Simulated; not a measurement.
# I_F (0) in a 54-atom cell of LiF (Fm-3m), part 2 of 2

Wanted: the geometry of I_F at charge 0 in LiF (Fm-3m), and the states that it brings. We take a cell of 54 host atoms with 1 F taken out and 1 I put in.

Plane-wave PAW DFT, PBEsol and HSE06; relaxation and single points of a defect supercell.

So far: The starting structure; Relaxation, PBEsol.

### 3. Geometry, HSE06

Level of this step: plane-wave PAW DFT, HSE06; relaxation of all atoms of a supercell; PAW set soft_1.

A change of functional changes the forces, most of all where a carrier localises, so the structure is relaxed again under HSE06.

The sampling is now the zone centre alone.

Input file q0.hrelax/input.yaml:

```yaml
crystal:
  checkpoint: "../q0.relax.run"
  host: checkpoint
basis:
  ecutwfc: 420
  xc_grid: 2
hamiltonian:
  xc: hse06
  pseudopotentials: { kind: paw, paw: { folder: soft_1 } }
kpoints:
  mp_grid: { grid: [1, 1, 1] }
scf:
  occupations: { method: fixed }
  max_iter: 100
output:
  forces: true
  charged_corrections:
    epsilon: 2.09
    static_epsilon: 9.46
    defect_position: [0.5, 0.5, 0.5]
relax:
  f_tol: 0.03
  max_steps: 40
  escape_saddle: false
checkpoint:
  read: "../q0.relax.run"
  write: "../q0.hrelax.run"
  compress: false
  write_wavefunctions: true
  write_every: 100000
```

Started as:

```console
> dft run input.yaml --threads 8 --pin off --max-ram 18841MiB --backend cpu --events-out ev --progress --plain --runs-dir out
```

Numbers of over 12 decimals in the logs are rounded to 6 here.

What it wrote:

```text
[...]
Warning: checkpoint.read: hamiltonian.xc differs: saved pbesol, current hse06; the SCF iterates under this deck's functional from the saved state
crystal.checkpoint: the structure is that of <dir>, a `relax` run, at its step 5: its result, under pbesol at a charge of 0 e; 54 atoms read, 0 with a starting moment; this deck's functional is hse06; crystal.structure_sha256 for this input is
exact exchange: scf.exx.singularity resolves to wigner_seitz, which cuts the screened interaction at the faces of the exchange supercell's Wigner-Seitz cell, so that each pair interacts once, at the shortest of its separations (the periodic images that this [...]
[...]
davidson cushion auto → on  (no smearing: the cushion is to keep the highest requested band from converging to the state above it; pin scf.eigensolver.cushion to override)
Crystal: 54 atoms, lattice volume = 434.138 Å³
Basis set: ecut = 420 eV, 8441 PW (Γ), exchange–correlation on 120×120×120 points (8 copies of the dense FFT grid, shifted against one another)
Bands: 194, of which v1, the nominal top of the filled ones, is band 140 counted from 1 (139 counted from 0)
Symmetry: 1 space group operations
[...]
k-points: 1
[...]
SCF iter   7: F=-34133.826311 eV  HF=-34133.826311 eV  |F-HF|=3.71e-8  |Δ(HF+E_count)|=   1.20e-6  Δρ=3.99e-6  dr2=3.22e-8  ethr=3.43e-10  ⟨swp⟩=4.0  Hψ=576  notcnv=0
SCF 1 converged in 7 iterations: F = -34133.826311 eV  dr2 = 3.22e-8
[...]
Exchange kernel: α = 0.2500, screened, ω = 0.2079 Å⁻¹, Wigner–Seitz truncation, v(0) = 756.1773 eV·Å³, q-mesh 1×1×1, nearest image of the exchange supercell L = 8.50 Å, pair-density grid 36×36×36, without the augmentation charges, whose exchange is taken in [...]
Frozen-core exchange: fock
[...]
SCF iter   7: F=-34137.825032 eV  HF=-34137.825075 eV  |F-HF|=4.30e-5  |Δ(HF+E_count)|=   6.89e-5  Δρ=1.83e-5  dr2=4.40e-6  ethr=2.52e-9  ⟨swp⟩=4.0  Hψ=708  notcnv=0
SCF 2 stopped early in 7 iterations: F = -34137.825032 eV  dr2 = 4.40e-6
  Residual-converged pass: ⟨swp⟩=3.0  Hψ=375  notcnv=0  max |occ|·‖R‖ = 6.4e-6 eV (tolerance 6.7e-6 eV)  dr2=4.40e-6  dr2_onsite=8.94e-8  max |Δocc| = 0.0e0
hybrid outer 1: dexx = +6.197e-2 eV, tail = 1.34e-4 eV
SCF iter   1: F=—  HF=-34137.826771 eV  |F-HF|=—  |Δ(HF+E_count)|=         —  Δρ=4.97e-5  dr2=7.76e-6  ethr=2.40e-7  ⟨swp⟩=3.0  Hψ=486  notcnv=0
[...]
SCF iter   3: F=-34137.826771 eV  HF=-34137.826771 eV  |F-HF|=7.31e-8  |Δ(HF+E_count)|=   1.06e-6  Δρ=6.18e-6  dr2=8.52e-8  ethr=7.02e-11  ⟨swp⟩=5.0  Hψ=616  notcnv=0
SCF 3 converged in 3 iterations: F = -34137.826771 eV  dr2 = 8.52e-8
[...]
hybrid outer 2: dexx = +1.340e-6 eV, tail = 2.27e-7 eV, Δε = 2.19e-3 eV (about 9.97e-5 eV left of the loop's levels), ΔF = 6.10e-4 eV/Å (tail 3.26e-4)
relax step   1: F+E_penalty+E_count = -34137.82677149 eV  Δ(F+E_penalty+E_count) = +0.000e0 eV  max|allowed force component| = 6.258e-2 eV/Å  Δτ_max = 0.0000 Å  (17 SCF iters, accepted)
[...]
relax step   2: F+E_penalty+E_count = -34137.82927185 eV  Δ(F+E_penalty+E_count) = -2.500e-3 eV  max|allowed force component| = 3.682e-2 eV/Å  Δτ_max = 0.0036 Å  (9 SCF iters, accepted)
relax step   3: F+E_penalty+E_count = -34137.84538020 eV  Δ(F+E_penalty+E_count) = -1.611e-2 eV  max|allowed force component| = 7.064e-2 eV/Å  Δτ_max = 0.0948 Å  (13 SCF iters, accepted)
relax step   4: F+E_penalty+E_count = -34137.84737503 eV  Δ(F+E_penalty+E_count) = -1.995e-3 eV  max|allowed force component| = 8.530e-3 eV/Å  Δτ_max = 0.0151 Å  (9 SCF iters, dr2 threshold 1.73e-6 eV, accepted)
[...]
relax step   5: F+E_penalty+E_count = -34137.84737505 eV  Δ(F+E_penalty+E_count) = -2.103e-8 eV  max|allowed force component| = 8.544e-3 eV/Å  Δτ_max = 0.0000 Å  (4 SCF iters, accepted)
hybrid SCF converged: 2 outer / 4 inner (+0 warm-up), last move |dexx| = 4.08e-10 eV, tail = 3.67e-9 eV
Stability not checked: this state was not tested for a lower state beside it, because the functional holds exact exchange (a hybrid, or Hartree-Fock), whose exchange loop this test does not read (fock_operator; see scf.lower_state_search)
Free energy (F): -34137.847375 eV
[...]
Internal energy: -34137.847375 eV  (E = F + TS)
E sigma→0 (E₀):  -34137.847375 eV
Fermi energy:    3.585125 eV
[...]
--- Forces (eV/Å), atoms counted from 1 ---
  atom   1  Li    -0.00005176    -0.00014588    -0.00020564
  atom   2  F      0.00138757     0.00218544     0.00061262
  [... 21 atoms left out ...]
  atom  24  F     -0.00008268     0.00301538    -0.00412290
  [... 3 atoms left out ...]
  atom  28  I      0.00036962    -0.00083826     0.00183108
  atom  29  Li    -0.00076590     0.00080815    -0.00854324
  atom  30  F      0.00256301     0.00323739     0.00034970
  [... 2 atoms left out ...]
  atom  33  Li     0.00038891    -0.00804780     0.00065573
  [... 1 atom left out ...]
  atom  35  Li     0.00838910    -0.00059977    -0.00014801
  [... 4 atoms left out ...]
  atom  40  F     -0.00407526     0.00341851     0.00053203
  [... 4 atoms left out ...]
  atom  45  Li    -0.00811094    -0.00006290     0.00088866
  [... 1 atom left out ...]
  atom  47  Li     0.00088642     0.00847815     0.00138640
  [... 3 atoms left out ...]
  atom  51  Li    -0.00016827    -0.00030710     0.00802828
  [... 3 atoms left out ...]
  max |Σ_I F_I| component: 2.36e-5 eV/Å
--- Band table (eV) ---
[...]
guard bands above this table: 18 of the run's 194 bands. The solve was not asked for them (output.publish_guard_bands: true or output.eigenvalues: true publishes all)
--- Relaxed structure (5 steps of the walk, 5 accepted, 0 SCFs on fresh bases) ---
  F+E_penalty+E_count = -34137.84737505 eV   max|allowed force component| = 8.544e-3 eV/Å
  atoms:
    - { symbol: Li, position: [-0.000273, 0.000416, -0.000346] }
    - { symbol: F, position: [0.167256, 0.165123, 0.165750] }
    [... 21 atoms left out ...]
    - { symbol: F, position: [0.495241, 0.152247, 0.846933] }
    [... 3 atoms left out ...]
    - { symbol: I, position: [0.499487, 0.501266, 0.498836] }
    - { symbol: Li, position: [0.329987, 0.279604, 0.694969] }
    - { symbol: F, position: [0.505001, 0.495719, 0.847171] }
    [... 2 atoms left out ...]
    - { symbol: Li, position: [0.303603, 0.668590, 0.304233] }
    [... 1 atom left out ...]
    - { symbol: Li, position: [0.277897, 0.695514, 0.695495] }
    [... 4 atoms left out ...]
    - { symbol: F, position: [0.849459, 0.153847, 0.493180] }
    [... 4 atoms left out ...]
    - { symbol: Li, position: [0.721212, 0.304395, 0.304779] }
    [... 1 atom left out ...]
    - { symbol: Li, position: [0.694637, 0.330128, 0.695018] }
    [... 3 atoms left out ...]
    - { symbol: Li, position: [0.668526, 0.722901, 0.304261] }
    [... 3 atoms left out ...]
```

The job ended after 68 s (8 threads of Arm Neoverse V1, shared host; peak memory 1 GiB).

Step by step:

```
step  energy less that of the first step (eV)  largest force component (eV/Å)
   1                                   0.0000                          0.0626
   2                                  -0.0025                          0.0368
   3                                  -0.0186                          0.0706
   4                                  -0.0206                          0.0085
   5                                  -0.0206                          0.0085
```

The atoms that moved most (Å):

```
atom      dx      dy      dz  length
Li45  -0.002   0.071   0.083   0.110
Li47   0.075   0.004   0.077   0.107
Li35   0.001  -0.085  -0.064   0.107
Li29  -0.066   0.065  -0.005   0.093
Li51   0.064  -0.065  -0.001   0.091
Li33  -0.070  -0.001  -0.050   0.086
 F22   0.008   0.009  -0.027   0.030
 F30  -0.010   0.027   0.004   0.029
```

The largest force component ends at 0.0085 eV/Å, within the tolerance of 0.03 eV/Å. The energy fell by 0.02 eV.

Neighbours of I28 at the end:

| atom | distance (Å) |
| --- | --- |
| Li51 | 2.359 |
| Li33 | 2.359 |
| Li35 | 2.360 |
| Li45 | 2.360 |
| Li47 | 2.361 |
| Li29 | 2.361 |
| F32 | 2.957 |
| F44 | 2.958 |
| F16 | 2.959 |
| F26 | 2.959 |
| F46 | 2.960 |
| F30 | 2.961 |
| F34 | 2.961 |
| F12 | 2.962 |
| F22 | 2.962 |
| F10 | 2.962 |

### 4. Single point

This run also reports how far each state near the gap is spread.

Input file q0.hyb/input.yaml:

```yaml
crystal:
  checkpoint: "../q0.hrelax.run"
  host: checkpoint
basis:
  ecutwfc: 420
  xc_grid: 2
hamiltonian:
  xc: hse06
  pseudopotentials: { kind: paw, paw: { folder: soft_1 } }
kpoints:
  mp_grid: { grid: [1, 1, 1] }
scf:
  occupations: { method: fermi_dirac, width: 0.01 }
  max_iter: 100
output:
  forces: true
  charged_corrections:
    epsilon: 2.09
    static_epsilon: 9.46
    defect_position: [0.5, 0.5, 0.5]
  eigenvalues: true
  eigenstates: { localisation: true }
  populations: true
checkpoint:
  read: "../q0.hrelax.run"
  write: "../q0.hyb.run"
  compress: false
  write_wavefunctions: false
  write_every: 100000
```

What it wrote:

```text
[...]
Warning: checkpoint.read: where the exact-exchange loop starts from the saved orbitals it accepts no state on its first cycle, because this run fills its levels by another recipe than the state's run did (scf.occupations, or the total moment that [...]
[...]
Crystal: 54 atoms, lattice volume = 434.138 Å³
Basis set: ecut = 420 eV, 8441 PW (Γ), exchange–correlation on 120×120×120 points (8 copies of the dense FFT grid, shifted against one another)
Bands: 194, of which v1, the nominal top of the filled ones, is band 140 counted from 1 (139 counted from 0)
Symmetry: 1 space group operations
[...]
k-points: 1
[...]
Stability of the state it starts from, as read at its close in the unpolarized treatment: not read, because the functional holds exact exchange (a hybrid, or Hartree-Fock), whose exchange loop this test does not read (fock_operator)
[...]
Frozen-core exchange: fock
[...]
[... 2 atoms left out ...]
  atom  33  Li     0.00039004    -0.00804501     0.00065726
  [... 1 atom left out ...]
  atom  35  Li     0.00838688    -0.00059835    -0.00014684
  [... 9 atoms left out ...]
  atom  45  Li    -0.00810973    -0.00006436     0.00088728
  atom  46  F      0.00023412     0.00348957     0.00327866
  atom  47  Li     0.00088510     0.00847712     0.00138517
  [... 3 atoms left out ...]
  atom  51  Li    -0.00017018    -0.00030673     0.00802500
  [... 3 atoms left out ...]
  max |Σ_I F_I| component: 2.83e-6 eV/Å
--- Band table (eV) ---
[...]
--- Löwdin populations: 54 sites ---
  site symbol       q [e]
     0     Li      2.2092
     1      F      7.7422
  [... 21 atoms left out ...]
    23      F      7.7487
  [... 3 atoms left out ...]
    27      I     17.4433
    28     Li      2.2390
    29      F      7.7488
  [... 2 atoms left out ...]
    32     Li      2.2390
  [... 1 atom left out ...]
    34     Li      2.2390
  [... 9 atoms left out ...]
    44     Li      2.2390
    45      F      7.7488
    46     Li      2.2391
  [... 3 atoms left out ...]
    50     Li      2.2391
  [... 3 atoms left out ...]
  spilling = 0.004836 (of n_electrons = 280.000000)
[key lines of the parts left out:]
Free energy (F): -34137.847375 eV
Fermi energy:    7.774339 eV
```

Run time: 16 s. Hardware: 8 threads; peak memory 1.1 GiB; 1.8 min of CPU time.

States next to the filling edge at the first k-point, on the run's own zero (eigenstates.tsv). The participation number counts the atoms that a state is spread over, of 54; bands count from 0.

```
spin  band  energy (eV)  occupation  participation  largest share on  share
both   134        0.111        2.00           16.3               F44   0.09
both   135        0.111        2.00           16.3               F54   0.10
both   136        0.121        2.00           20.7               F16   0.07
both   137        3.575        2.00            3.4               I28   0.52
both   138        3.575        2.00            3.4               I28   0.52
both   139        3.585        2.00            3.4               I28   0.53
both   140       11.958        0.00           52.2               F14   0.02
both   141       12.791        0.00           31.0               I28   0.08
both   142       12.791        0.00           31.0               I28   0.08
both   143       12.873        0.00           35.7               I28   0.08
both   144       13.355        0.00           40.5               F50   0.05
```

Under HSE06 at the zone centre alone, the highest filled state is spread over 3 of 54 atoms, and the lowest empty one, 8.37 eV above it, is spread over 52 of 54 atoms.

Valence electrons by atom (Löwdin), nearest atoms first, with the excess over far atoms of the same element, which can also hold differences between inequivalent host sites (the log counts sites from 0):

```csv
atom,distance from the centre (Å),electrons,excess
I28,0.01,17.443,-
Li47,2.35,2.239,0.031
Li29,2.36,2.239,0.031
Li45,2.36,2.239,0.031
Li35,2.36,2.239,0.031
Li51,2.36,2.239,0.031
Li33,2.37,2.239,0.031
F24,2.95,7.749,0.006
```

### 5. Single point

The energy is taken again at one point at (¼, ¼, ¼), on the same structure.

The sampling is now one point at (¼, ¼, ¼).

q0.hybq/input.yaml, as its differences from q0.hyb/input.yaml of step 4:

```diff
@@ -10,3 +10,3 @@
 kpoints:
-  mp_grid: { grid: [1, 1, 1] }
+  mp_grid: { grid: [1, 1, 1], shift: [0.25, 0.25, 0.25] }
 scf:
@@ -21,7 +21,5 @@
   eigenvalues: true
-  eigenstates: { localisation: true }
-  populations: true
 checkpoint:
   read: "../q0.hrelax.run"
-  write: "../q0.hyb.run"
+  write: "../q0.hybq.run"
   compress: false
```

What it wrote:

```text
[...]
Warning: kpoints.mp_grid.shift: disabling space-group detection — at a shift other than 0 and half a step a hybrid functional's run that is held to the crystal's symmetry can end above its lowest state, and by default nothing tells of it, so the full k-mesh [...]
[...]
Crystal: 54 atoms, lattice volume = 434.138 Å³
Basis set: ecut = 420 eV, 8441 PW (Γ), exchange–correlation on 120×120×120 points (8 copies of the dense FFT grid, shifted against one another)
Bands: 194, of which v1, the nominal top of the filled ones, is band 140 counted from 1 (139 counted from 0)
Symmetry: 1 space group operations
k-points: 1
[...]
SCF iter   3: F=-34134.211620 eV  HF=-34134.211638 eV  |F-HF|=1.71e-5  |Δ(HF+E_count)|=   6.28e-3  Δρ=5.14e-4  dr2=9.23e-4  ethr=3.21e-7  ⟨swp⟩=2.0  Hψ=891  notcnv=0
SCF 1 stopped early in 3 iterations: F = -34134.211620 eV  dr2 = 9.23e-4
[...]
Frozen-core exchange: fock
[...]
Free energy (F): -34138.196009 eV
[...]
Internal energy: -34138.196009 eV  (E = F + TS)
E sigma→0 (E₀):  -34138.196009 eV
Fermi energy:    7.857425 eV
[...]
--- Forces (eV/Å), atoms counted from 1 ---
  atom   1  Li    -0.00005074    -0.00020371    -0.00016143
  atom   2  F      0.00289252     0.00128389     0.00107000
  [... 21 atoms left out ...]
  atom  24  F     -0.00088581     0.00292743    -0.00021418
  [... 3 atoms left out ...]
  atom  28  I      0.00032672     0.00076126     0.00063288
  atom  29  Li     0.00446947    -0.00224758    -0.00975256
  atom  30  F      0.01820412    -0.00915250    -0.00015314
  [... 2 atoms left out ...]
  atom  33  Li     0.00351781    -0.01545976     0.00382577
  [... 1 atom left out ...]
  atom  35  Li     0.00405637     0.00162217     0.00247945
  [... 9 atoms left out ...]
  atom  45  Li    -0.00377879    -0.00246989    -0.00157786
  atom  46  F     -0.00425525    -0.00849991     0.01907036
  atom  47  Li    -0.00216315     0.01503939    -0.00173459
  [... 3 atoms left out ...]
  atom  51  Li    -0.00565456     0.00274883     0.00960132
  [... 3 atoms left out ...]
  max |Σ_I F_I| component: 1.78e-5 eV/Å
--- Band table (eV) ---
[...]
```

Elapsed: 40 s, on 8 threads; peak memory 1.2 GiB; 4.7 min of CPU time.

Under HSE06 at one point at (¼, ¼, ¼) the largest force component on this structure is 0.02 eV/Å. Filled and empty levels lie 8.62 eV apart.

From the caveats of place-levels on the HSE06 run of this state at one point at (¼, ¼, ¼), each cut to its opening words:

- charge 0: its alignment with the host at atomic sites is doubtful: the cell is too small to show whether the defect's potential has decayed: take a larger one

### 6. Summary of results

```json
{"charge": "0", "total moment": "none, the run has no spin polarisation", "energy gained in the first finished relaxation of this state as set up": "6.30 eV, from the randomly displaced start", "largest displacement from the ideal sites (HSE06)": "0.42 Å, counted against the far atoms", "neighbours of I28 (HSE06)": "Li 2.36, Li 2.36, Li 2.36, Li 2.36, Li 2.36, Li 2.36 Å", "move of I28 off its site": "0.01 Å", "highest filled state at the first k-point": "spread over 3 of 54 atoms", "lowest empty state at the first k-point": "8.37 eV above it, spread over 52 of 54 atoms"}
```

At charge 0 the cell relaxes by 6.30 eV from its start (a figure that depends in part on that start) in its first finished relaxation; after the last one (HSE06) atoms stand up to 0.42 Å from the ideal sites; at the first k-point the highest filled state is spread over 3 of 54 atoms and the lowest empty one lies 8.37 eV above it. place-levels (HSE06) holds charge 0 at 0 μB, and puts (+1/0) at 3.44 eV and (0/−1) at 11.63 eV (with band filling) above the valence top, with a gap of 11.55 eV. The energy fell by 6.302 eV from the randomly displaced start; against the sites as typed, Li33 ends farthest off, by 0.38 Å, once the mean shift is taken out. Under HSE06, from the first step to the last the energy fell by 0.021 eV, and the largest move was 0.11 Å (Li45). Limits: one k-point off the zone centre stands for the whole zone; the images are only 8.5 Å apart; spin–orbit coupling, which can matter with heavy atoms, is left out.

[Logs are printed without paths, hosts, clocks, repeated set-up lines and the standing remarks that a program may print on its own settings, such as how far it seeks lower states.]

[Hosts, paths, dates, database ids (printed as entryN), source tags and the programs' standing remarks are cut or masked in the printed files.]

[A defect's name tells the site on which it was built; relaxed atoms can leave that site.]

[For some hosts the program warned that the k-mesh of the response run may be too coarse for force constants and the static dielectric constant; such warnings are not shown here.]
